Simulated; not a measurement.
# Be3N2 (P6_3/mmc): H_i (bond centre, by N), q = 0

Aim: the structure, spin and electronic states of H_i (bond centre, by N) in Be3N2 (P6_3/mmc) with charge 0. The model is a cell of 120 host atoms with 1 H put in.

Calculated with an electronic-structure code; plane-wave PAW DFT, PBEsol; relaxation and single points of a defect supercell.

## Step 1: The starting structure

The cell holds 121 atoms: 72 Be, 48 N and 1 H. Cell: a = 9.829 Å, b = 9.829 Å, c = 9.710 Å, α = 90.0°, β = 90.0°, γ = 120.0°. It derives from Be3N2 (space group P6_3/mmc). Nearest the centre at fractional (0.500, 0.583, 0.539): H121 at 0.00 Å, Be94 at 0.90 Å, N112 at 0.90 Å, Be42 at 1.82 Å, Be101 at 1.82 Å, Be95 at 2.20 Å, Be6 at 2.20 Å, N54 at 2.20 Å.

The host's dielectric constants go in as inputs: (4.54, 4.54, 5.47) for the electrons alone, (11.71, 11.71, 32.82) with the ions, from a response run on this crystal (DFPT, PBEsol) at that run's own cell.

The cell's shortest repeat is 9.7 Å.

Spin is on, and the cell's moment is fixed at 1 μB.

## Step 2: Geometry, PBEsol

Each atom starts 0.05 Å or so off its site in a random direction: a symmetric start keeps its symmetry, and would miss off-centre moves and Jahn–Teller distortions. Forces are taken at one point at (¼, ¼, ¼). The electron count is odd, so at least one spin is unpaired; this run locks the moment at 1 μB.

q0_M1.relax/input.yaml reads:

```yaml
crystal:
  lattice:
    - [4.25594168, 2.45716908, 0.0]
    - [-4.25594168, 2.45716908, 0.0]
    - [0.0, 0.0, 9.71005664]
  atoms:
    - { symbol: Be, position: [0.0, 0.66666667, 0.07824696] }
    - { symbol: Be, position: [0.33333333, 0.33333333, 0.07824696] }
    - { symbol: Be, position: [0.66666667, 0.0, 0.07824696] }
    - { symbol: Be, position: [0.0, 0.33333333, 0.57824696] }
    - { symbol: Be, position: [0.33333333, 0.0, 0.57824696] }
    - { symbol: Be, position: [0.66666667, 0.66666667, 0.57824696] }
    - { symbol: Be, position: [0.0, 0.33333333, 0.92175304] }
    - { symbol: Be, position: [0.33333333, 0.0, 0.92175304] }
    - { symbol: Be, position: [0.66666667, 0.66666667, 0.92175304] }
    - { symbol: Be, position: [0.0, 0.66666667, 0.42175304] }
    - { symbol: Be, position: [0.33333333, 0.33333333, 0.42175304] }
    - { symbol: Be, position: [0.66666667, 0.0, 0.42175304] }
    - { symbol: Be, position: [0.0, 0.0, 0.25] }
    - { symbol: Be, position: [0.33333333, 0.66666667, 0.25] }
    - { symbol: Be, position: [0.66666667, 0.33333333, 0.25] }
    - { symbol: Be, position: [0.0, 0.0, 0.75] }
    - { symbol: Be, position: [0.33333333, 0.66666667, 0.75] }
    - { symbol: Be, position: [0.66666667, 0.33333333, 0.75] }
    - { symbol: "N", position: [0.0, 0.0, 0.0] }
    - { symbol: "N", position: [0.33333333, 0.66666667, 0.0] }
    - { symbol: "N", position: [0.66666667, 0.33333333, 0.0] }
    - { symbol: "N", position: [0.0, 0.0, 0.5] }
    - { symbol: "N", position: [0.33333333, 0.66666667, 0.5] }
    - { symbol: "N", position: [0.66666667, 0.33333333, 0.5] }
    - { symbol: "N", position: [0.0, 0.66666667, 0.25] }
    - { symbol: "N", position: [0.33333333, 0.33333333, 0.25] }
    - { symbol: "N", position: [0.66666667, 0.0, 0.25] }
    - { symbol: "N", position: [0.0, 0.33333333, 0.75] }
    - { symbol: "N", position: [0.33333333, 0.0, 0.75] }
    - { symbol: "N", position: [0.66666667, 0.66666667, 0.75] }
  supercell: [2, 2, 1]
  defects:
    - { interstitial: { symbol: H, position: [0.5, 0.583333, 0.539243] } }
basis:
  ecutwfc: 420
  xc_grid: 2
hamiltonian:
  xc: pbesol
kpoints:
  mp_grid: { grid: [1, 1, 1], shift: [0.25, 0.25, 0.25] }
magnetization:
  spin_polarized: true
  initial_magnetization: 1
  spin_locking: { lock_magnetization: hard }
scf:
  occupations: { method: fixed }
  max_iter: 60
output:
  forces: true
  charged_corrections:
    epsilon: [4.54, 4.54, 5.47]
    static_epsilon: [11.71, 11.71, 32.82]
relax:
  f_tol: 0.02
  max_steps: 80
  random_displacement: { amplitude: 0.05, seed: 6305 }
checkpoint:
  write: "../q0_M1.relax.run"
  compress: false
  write_wavefunctions: true
  write_every: 100000
```

Launch:

```
dft run input.yaml --threads 4 --pin off --max-ram 7536MiB --backend cpu --events-out ev --progress --plain --runs-dir out
```

Numbers of over 12 decimals in the logs are rounded to 6 here.

Log:

```text
[... repeated set-up lines and file paths are left out, and long positions are rounded to six places ...]
Engine: dft, aarch64-unknown-linux-gnu
Pseudopotentials: kind: paw
Pseudopotential: Be, paw, valence charge 2, recommended cutoff 420 eV (normal), Be.paw
Pseudopotential: N, paw, valence charge 5, recommended cutoff 420 eV (normal), N.paw
Pseudopotential: H, paw, valence charge 1, recommended cutoff 420 eV (normal), H.paw
Functional definition: PBEsol
  exchange = pbesol_x
  correlation = pbesol_c
Crystal: 121 atoms, lattice volume = 812.349 Å³
Basis set: ecut = 420 eV, 15933 PW (Γ), exchange–correlation on 144×144×144 points (8 copies of the dense FFT grid, shifted against one another)
Bands: 314, of which v1, the nominal top of the filled ones, is band 193 counted from 1 (192 counted from 0)
Symmetry: 1 space group operations
k-points: 1
Non-local potential: Be, projectors of the file, l = 0: 2, l = 1: 2, l = 2: 1
Non-local potential: N, projectors of the file, l = 0: 2, l = 1: 2, l = 2: 1
Non-local potential: H, projectors of the file, l = 0: 2, l = 1: 1
PAW form: soft (Blöchl's): semilocal exchange-correlation on the pseudo side does not see the compensation charge
PAW frozen core: Be, regenerated for the run's functional, and the local potential with it (the file was generated under x = pbe(κ = 0.804, μ = 0.219515), c = pbe(β = 0.066725))
PAW frozen core: N, regenerated for the run's functional, and the local potential with it (the file was generated under x = pbe(κ = 0.804, μ = 0.219515), c = pbe(β = 0.066725))
PAW one-centre angular grid: Be, 110 points (default); XC on 64 Gauss nodes
PAW one-centre angular grid: N, 110 points (default); XC on 64 Gauss nodes
PAW one-centre angular grid: H, 110 points (default); XC on 64 Gauss nodes
Initial density: superposition of atomic densities (chi_scale 0.1, normalization cell, long waves kept (reshape's long-wave potential 0.04 eV rms))
Starting moments: Σ|m| = 1 μB on 121 of 121 sites
Initial wavefunctions: pseudopotential atomic-orbital guess
Functional: x = pbesol(κ = 0.804, μ = 0.123457), c = pbesol(β = 0.046)
SCF iter   1: F=—  HF=-24852.236500 eV  |F-HF|=—  |Δ(HF+E_count)|=         —  Δρ=6.02e-2 (↑5.97e-2 ↓6.02e-2)  dr2=1.34e2  dr2_m=4.79e-2  M=1.000 μB ∫|m|=1.000 μB  β_m=0.30  ethr=3.10e-3  ⟨swp⟩=5.0  Hψ=2336  notcnv=0  defer=238
preconditioner: auto → Resta (q_TF=auto, 2.409 Å⁻¹)  ε∞=3.4  [insulator: Δε(μ)=0.219 eV  Ē_g=16.439 eV  n_scr=198 (ndim 8)  ℏωp=25.6 eV  f_vac=0.000  ε∞_Penn≈3.4]
spin=Collinear: Resta preconditioning applied to the charge; magnetization (m = ρ↑ − ρ↓) channel mixes plain (no charge-response kernel on spin).
SCF iter   2: F=—  HF=-24820.842424 eV  |F-HF|=—  |Δ(HF+E_count)|=    3.14e1  Δρ=3.14e-2 (↑3.10e-2 ↓3.14e-2)  dr2=3.67e1  dr2_m=2.07e-2  M=1.000 μB ∫|m|=1.005 μB  β_m=0.45  ethr=3.10e-3  ⟨swp⟩=2.0  Hψ=1039  notcnv=0  defer=228
SCF iter   3: F=—  HF=-24811.008613 eV  |F-HF|=—  |Δ(HF+E_count)|=    9.83e0  Δρ=1.23e-2 (↑1.23e-2 ↓1.23e-2)  dr2=3.06e0  dr2_m=2.36e-3  M=1.000 μB ∫|m|=1.046 μB  β_m=0.71  ethr=3.10e-3  ⟨swp⟩=2.5  Hψ=902  notcnv=0  defer=232
SCF iter   4: F=—  HF=-24810.504792 eV  |F-HF|=—  |Δ(HF+E_count)|=   5.04e-1  Δρ=1.41e-3 (↑1.41e-3 ↓1.33e-3)  dr2=6.18e-2  dr2_m=1.28e-4  M=1.000 μB ∫|m|=1.088 μB  β_m=0.72  ethr=7.94e-4  ⟨swp⟩=2.0  Hψ=648  notcnv=0  defer=239
SCF iter   5: F=—  HF=-24810.508403 eV  |F-HF|=—  |Δ(HF+E_count)|=   3.61e-3  Δρ=6.25e-4 (↑5.76e-4 ↓6.25e-4)  dr2=9.88e-3  dr2_m=3.24e-5  M=1.000 μB ∫|m|=1.093 μB  β_m=0.72  ethr=1.61e-5  ⟨swp⟩=3.0  Hψ=797  notcnv=0  defer=239
SCF iter   6: F=—  HF=-24810.508624 eV  |F-HF|=—  |Δ(HF+E_count)|=   2.21e-4  Δρ=2.09e-4 (↑2.09e-4 ↓1.83e-4)  dr2=8.39e-4  dr2_m=1.08e-5  M=1.000 μB ∫|m|=1.096 μB  β_m=0.82  ethr=2.57e-6  ⟨swp⟩=2.0  Hψ=897  notcnv=0  defer=239
SCF iter   7: F=—  HF=-24810.508860 eV  |F-HF|=—  |Δ(HF+E_count)|=   2.37e-4  Δρ=9.87e-5 (↑9.87e-5 ↓5.08e-5)  dr2=2.59e-4  dr2_m=9.47e-6  M=1.000 μB ∫|m|=1.097 μB  β_m=0.69  ethr=2.18e-7  ⟨swp⟩=2.5  Hψ=789  notcnv=0  defer=239
SCF iter   8: F=—  HF=-24810.508826 eV  |F-HF|=—  |Δ(HF+E_count)|=   3.47e-5  Δρ=1.94e-5 (↑1.94e-5 ↓1.77e-5)  dr2=1.03e-5  dr2_m=1.14e-7  M=1.000 μB ∫|m|=1.097 μB  β_m=0.75  ethr=6.74e-8  ⟨swp⟩=2.5  Hψ=783  notcnv=0  defer=239
SCF iter   9: F=-24810.508826 eV  HF=-24810.508826 eV  |F-HF|=3.12e-7  |Δ(HF+E_count)|=   4.78e-7  Δρ=6.96e-6 (↑6.96e-6 ↓5.45e-6)  dr2=9.22e-7  dr2_m=2.10e-8  M=1.000 μB ∫|m|=1.097 μB  ethr=2.60e-9  ⟨swp⟩=3.5  Hψ=1407  notcnv=0
SCF 1 converged in 9 iterations: F = -24810.508826 eV  dr2 = 9.22e-7
  greatest PAW one-centre occupation: 0.836 electrons in one spin orbital (limit 2), on the N atom at site 111 (counted from 0), in its partial waves of l = 0
relax step   1: F+E_penalty+E_count = -24810.50882577 eV  Δ(F+E_penalty+E_count) = +0.000e0 eV  max|allowed force component| = 1.479e1 eV/Å  Δτ_max = 0.0000 Å  (9 SCF iters, dr2 threshold 1.00e-5 eV, accepted)
[... the SCF cycles and remarks between the steps are left out from here to the last step ...]
relax step   2: F+E_penalty+E_count = -24815.15065960 eV  Δ(F+E_penalty+E_count) = -4.642e0 eV  max|allowed force component| = 7.098e0 eV/Å  Δτ_max = 0.1643 Å  (7 SCF iters, dr2 threshold 1.00e-4 eV, accepted)
relax step   3: F+E_penalty+E_count = -24817.37791945 eV  Δ(F+E_penalty+E_count) = -2.227e0 eV  max|allowed force component| = 3.624e0 eV/Å  Δτ_max = 0.2000 Å  (6 SCF iters, dr2 threshold 1.00e-4 eV, accepted)
relax step   4: F+E_penalty+E_count = -24818.23550288 eV  Δ(F+E_penalty+E_count) = -8.576e-1 eV  max|allowed force component| = 8.897e-1 eV/Å  Δτ_max = 0.1956 Å  (6 SCF iters, dr2 threshold 1.00e-4 eV, accepted)
relax step   5: F+E_penalty+E_count = -24818.49944200 eV  Δ(F+E_penalty+E_count) = -2.639e-1 eV  max|allowed force component| = 5.355e-1 eV/Å  Δτ_max = 0.2000 Å  (6 SCF iters, dr2 threshold 4.95e-5 eV, accepted)
relax step   6: F+E_penalty+E_count = -24818.54808021 eV  Δ(F+E_penalty+E_count) = -4.864e-2 eV  max|allowed force component| = 7.863e-1 eV/Å  Δτ_max = 0.2000 Å  (7 SCF iters, dr2 threshold 1.79e-5 eV, accepted)
relax step   7: F+E_penalty+E_count = -24818.61059022 eV  Δ(F+E_penalty+E_count) = -6.251e-2 eV  max|allowed force component| = 4.780e-1 eV/Å  Δτ_max = 0.2000 Å  (6 SCF iters, dr2 threshold 1.00e-4 eV, accepted)
relax step   8: F+E_penalty+E_count = -24818.66687835 eV  Δ(F+E_penalty+E_count) = -5.629e-2 eV  max|allowed force component| = 2.018e-1 eV/Å  Δτ_max = 0.1926 Å  (6 SCF iters, dr2 threshold 8.44e-5 eV, accepted)
relax step   9: F+E_penalty+E_count = -24818.72249720 eV  Δ(F+E_penalty+E_count) = -5.562e-2 eV  max|allowed force component| = 1.701e-1 eV/Å  Δτ_max = 0.2000 Å  (7 SCF iters, dr2 threshold 7.26e-6 eV, accepted)
relax step  10: F+E_penalty+E_count = -24818.75435291 eV  Δ(F+E_penalty+E_count) = -3.186e-2 eV  max|allowed force component| = 4.003e-1 eV/Å  Δτ_max = 0.1952 Å  (8 SCF iters, dr2 threshold 5.16e-6 eV, accepted)
relax step  11: F+E_penalty+E_count = -24818.84761109 eV  Δ(F+E_penalty+E_count) = -9.326e-2 eV  max|allowed force component| = 5.113e-1 eV/Å  Δτ_max = 0.1952 Å  (6 SCF iters, dr2 threshold 1.00e-4 eV, accepted)
relax step  12: F+E_penalty+E_count = -24818.96998306 eV  Δ(F+E_penalty+E_count) = -1.224e-1 eV  max|allowed force component| = 4.583e-1 eV/Å  Δτ_max = 0.1958 Å  (6 SCF iters, dr2 threshold 1.00e-4 eV, accepted)
relax step  13: F+E_penalty+E_count = -24819.11543598 eV  Δ(F+E_penalty+E_count) = -1.455e-1 eV  max|allowed force component| = 7.892e-2 eV/Å  Δτ_max = 0.2000 Å  (6 SCF iters, dr2 threshold 1.00e-4 eV, accepted)
relax step  14: F+E_penalty+E_count = -24819.13183796 eV  Δ(F+E_penalty+E_count) = -1.640e-2 eV  max|allowed force component| = 2.035e-2 eV/Å  Δτ_max = 0.0585 Å  (7 SCF iters, accepted)
SCF iter   1: F=—  HF=-24819.132390 eV  |F-HF|=—  |Δ(HF+E_count)|=         —  Δρ=2.20e-4 (↑2.20e-4 ↓1.68e-4)  dr2=8.31e-4  dr2_m=1.12e-4  M=1.000 μB ∫|m|=1.055 μB  β_m=0.30  ethr=2.88e-6  ⟨swp⟩=5.0  Hψ=1168  notcnv=0  defer=239
SCF iter   2: F=—  HF=-24819.132340 eV  |F-HF|=—  |Δ(HF+E_count)|=   4.94e-5  Δρ=1.60e-4 (↑1.60e-4 ↓1.15e-4)  dr2=3.92e-4  dr2_m=5.99e-5  M=1.000 μB ∫|m|=1.055 μB  β_m=0.63  ethr=2.16e-7  ⟨swp⟩=2.0  Hψ=790  notcnv=0  defer=238
SCF iter   3: F=—  HF=-24819.132329 eV  |F-HF|=—  |Δ(HF+E_count)|=   1.17e-5  Δρ=2.49e-5 (↑2.49e-5 ↓2.26e-5)  dr2=1.46e-5  dr2_m=7.73e-7  M=1.000 μB ∫|m|=1.055 μB  β_m=0.60  ethr=1.02e-7  ⟨swp⟩=2.0  Hψ=724  notcnv=0  defer=230
SCF iter   4: F=—  HF=-24819.132235 eV  |F-HF|=—  |Δ(HF+E_count)|=   9.37e-5  Δρ=6.35e-6 (↑6.35e-6 ↓4.97e-6)  dr2=8.11e-7  dr2_m=2.74e-8  M=1.000 μB ∫|m|=1.055 μB  β_m=0.75  ethr=3.78e-9  ⟨swp⟩=2.0  Hψ=781  notcnv=0  defer=230
iter 5 did not close the SCF: its close was put off for a magnetic moment that had not settled (scf_convergence_deferred on its scf_iter line)
SCF iter   5: F=-24819.132235 eV  HF=-24819.132235 eV  |F-HF|=2.80e-8  |Δ(HF+E_count)|=   1.29e-7  Δρ=1.46e-6 (↑1.37e-6 ↓1.46e-6)  dr2=4.85e-8  dr2_m=7.64e-10  M=1.000 μB ∫|m|=1.055 μB  β_m=0.72  ethr=2.60e-11  ⟨swp⟩=3.0  Hψ=1406  notcnv=0
SCF iter   6: F=-24819.132235 eV  HF=-24819.132235 eV  |F-HF|=1.31e-9  |Δ(HF+E_count)|=   7.44e-9  Δρ=5.15e-7 (↑5.15e-7 ↓5.03e-7)  dr2=4.67e-9  dr2_m=2.67e-10  M=1.000 μB ∫|m|=1.055 μB  ethr=1.26e-11  ⟨swp⟩=1.0  Hψ=1418  notcnv=0
SCF 15 converged in 6 iterations: F = -24819.132235 eV  dr2 = 4.67e-9
relax step  15: F+E_penalty+E_count = -24819.13223476 eV  Δ(F+E_penalty+E_count) = -3.968e-4 eV  max|allowed force component| = 5.380e-3 eV/Å  Δτ_max = 0.0119 Å  (6 SCF iters, accepted)
NSCF: frozen V_eff on 1 k-points
the band table was solved once a step of the walk had ended and its energy, with any forces and stress, was formed, with the checks that follow a solve (3316 applications of the Hamiltonian). They found nothing against the state; [...]
SCF converged after 6 iterations
Stability checked in part: among states of this total moment the steps that led to this state did not find it unstable. No probe was made; neither looks for a lower state of another moment (fixed_total_moment; see scf.lower_state_search)
Magnetization: 1.0000 μB (193.0000 up, 192.0000 down)
Absolute magnetization: 1.0564 μB (∫|ρ↑−ρ↓|, with the PAW one-centre terms)
Spin contamination: 0.0017 ħ² per cell (⟨S²⟩ above its minimum at these occupations)
Per-site moments (μB) at R_I (Å): [(4.0932820922156635e-5, 0.684571), (4.095819411608727e-5, 0.684568), (0.000245854, 0.686889), [... 118 left out ...]
Free energy (F): -24819.132235 eV
Harris-Foulkes:  -24819.132235 eV  (|F-HF|=1.31e-9)
Internal energy: -24819.132235 eV  (E = F + TS)
E sigma→0 (E₀):  -24819.132235 eV
Fermi energy:    9.023686 (↑ 9.023686, ↓ 7.714284) eV
--- Per-component energies (eV) ---
  E_band       = 685.860011
  E_kinetic    = 7990.339612
  E_local      = -9699.492195  (includes V_loc(G=0)·N_el)
  E_nonlocal   = 2522.085120
  E_hartree    = 3082.315753
  E_xc         = -4347.559080
  E_vxc        = -5249.296667  (∫ρ·V_xc dr)
  E_paw        = -10021.538735  (= ΣΔE_a)
  E_vpaw       = -1042.411744  (= ΣTr[D̂ρ^β])
  E_aug_tail   = 0.003530  (compensation charges beyond the density's cutoff)
  E_ewald      = -14347.321238
  E_core_change = 2.034999  (= ΣΔE_core)
  E_smearing   = -0.000000  (= −TS)
  E_closure    = 0.000000  (closes the sum)
  Σ components = -24819.132235   (vs F -24819.132235, Δ=0.00e0)
--- Forces (eV/Å), atoms counted from 1 ---
  atom   1  Be     0.00006969    -0.00038547     0.00000285
  atom   2  Be    -0.00035991    -0.00028068     0.00004514
  [... 3 atoms left out ...]
  atom   6  Be    -0.00255782     0.00103535     0.00061989
  [... 35 atoms left out ...]
  atom  42  Be    -0.00071377    -0.00029265     0.00300388
  [... 11 atoms left out ...]
  atom  54  N     -0.00459420     0.00206311    -0.00287111
  [... 39 atoms left out ...]
  atom  94  Be    -0.00015465    -0.00271278     0.00105618
  atom  95  Be     0.00105489     0.00087072    -0.00189650
  [... 5 atoms left out ...]
  atom 101  Be     0.00011195    -0.00017968     0.00010615
  [... 4 atoms left out ...]
  atom 106  Be    -0.00132123    -0.00020301     0.00031729
  [... 5 atoms left out ...]
  atom 112  N      0.00452984     0.00253536    -0.00226822
  atom 113  N      0.00019288     0.00117692     0.00037039
  [... 7 atoms left out ...]
  atom 121  H     -0.00017818    -0.00036204    -0.00353611
  max |Σ_I F_I| component: 6.55e-5 eV/Å
--- Band table (eV) ---
  k-point 0 ↑: bands = ["-8.2010", "-7.9331", "-7.8917", "-7.8532", [... 306 left out ...] "19.5197", "19.5522", "19.6087", "19.6711"]
  k-point 0 ↓: bands = ["-8.1815", "-7.9040", "-7.8863", "-7.8395", [... 306 left out ...] "19.5269", "19.5627", "19.6265", "19.6850"]
--- Relaxed structure (15 steps of the walk, 15 accepted, 0 SCFs on fresh bases) ---
  F+E_penalty+E_count = -24819.13223476 eV   max|allowed force component| = 5.380e-3 eV/Å
  atoms:
    - { symbol: Be, position: [0.001873, 0.332118, 0.078029] }
    - { symbol: Be, position: [0.166328, 0.167679, 0.078036] }
    [... 3 atoms left out ...]
    - { symbol: Be, position: [0.335055, 0.339222, 0.578445] }
    [... 35 atoms left out ...]
    - { symbol: Be, position: [0.335248, 0.501056, 0.418996] }
    [... 11 atoms left out ...]
    - { symbol: N, position: [0.335090, 0.670180, 0.490745] }
    [... 39 atoms left out ...]
    - { symbol: Be, position: [0.496885, 0.662681, 0.578525] }
    - { symbol: Be, position: [0.666642, 0.500901, 0.576385] }
    [... 5 atoms left out ...]
    - { symbol: Be, position: [0.670146, 0.670498, 0.420604] }
    [... 4 atoms left out ...]
    - { symbol: Be, position: [0.502802, 0.500847, 0.764478] }
    [... 5 atoms left out ...]
    - { symbol: N, position: [0.504381, 0.500889, 0.490705] }
    - { symbol: N, position: [0.668516, 0.834316, 0.502537] }
    [... 7 atoms left out ...]
    - { symbol: H, position: [0.335123, 0.500899, 0.639458] }
```

It took 5.7 min on 4 threads of Arm Neoverse V2, shared host; peak memory 3 GiB; 22 min of CPU time.

Relaxation path:

```
step  energy less that of the first step (eV)  largest force component (eV/Å)
   1                                   0.0000                         14.7853
   2                                  -4.6418                          7.0982
   3                                  -6.8691                          3.6238
   4                                  -7.7267                          0.8897
   5                                  -7.9906                          0.5355
   6                                  -8.0393                          0.7863
   7                                  -8.1018                          0.4780
   8                                  -8.1581                          0.2018
   9                                  -8.2137                          0.1701
  10                                  -8.2455                          0.4003
  11                                  -8.3388                          0.5113
  12                                  -8.4612                          0.4583
  13                                  -8.6066                          0.0789
  14                                  -8.6230                          0.0204
  15                                  -8.6234                          0.0054
```

The atoms that moved most (Å, from the sites as typed, ahead of the random displacement, the mean shift of all atoms taken out):

```csv
atom,dx,dy,dz,length
H121,-0.703,-1.218,0.970,1.709
Be106,0.015,0.015,0.138,0.139
Be48,-0.003,0.015,0.137,0.138
Be17,0.006,-0.001,0.137,0.137
N112,0.028,0.023,-0.093,0.100
N54,-0.016,0.023,-0.093,0.097
N23,0.006,-0.015,-0.094,0.095
Be107,0.006,0.020,-0.083,0.086
```

The largest force component ends at 0.0054 eV/Å, within the tolerance of 0.02 eV/Å. The energy fell by 8.62 eV, counted from the randomly displaced start.

Neighbours of H121 at the end:

```
 atom  distance (Å)
  Be6         1.696
 Be35         1.696
 Be94         1.697
 N118         1.984
  N30         1.985
  N59         1.985
 Be48         2.047
Be106         2.047
 Be17         2.048
```

(Part 1 of 2 ends here.)

[Logs are printed without paths, hosts, clocks, repeated set-up lines and the standing remarks that a program may print on its own settings, such as how far it seeks lower states.]

[Hosts, paths, dates, database ids (printed as entryN), source tags and the programs' standing remarks are cut or masked in the printed files.]

[A defect's name tells the site on which it was built; relaxed atoms can leave that site.]

[For some hosts the program warned that the k-mesh of the response run may be too coarse for force constants and the static dielectric constant; such warnings are not shown here.]
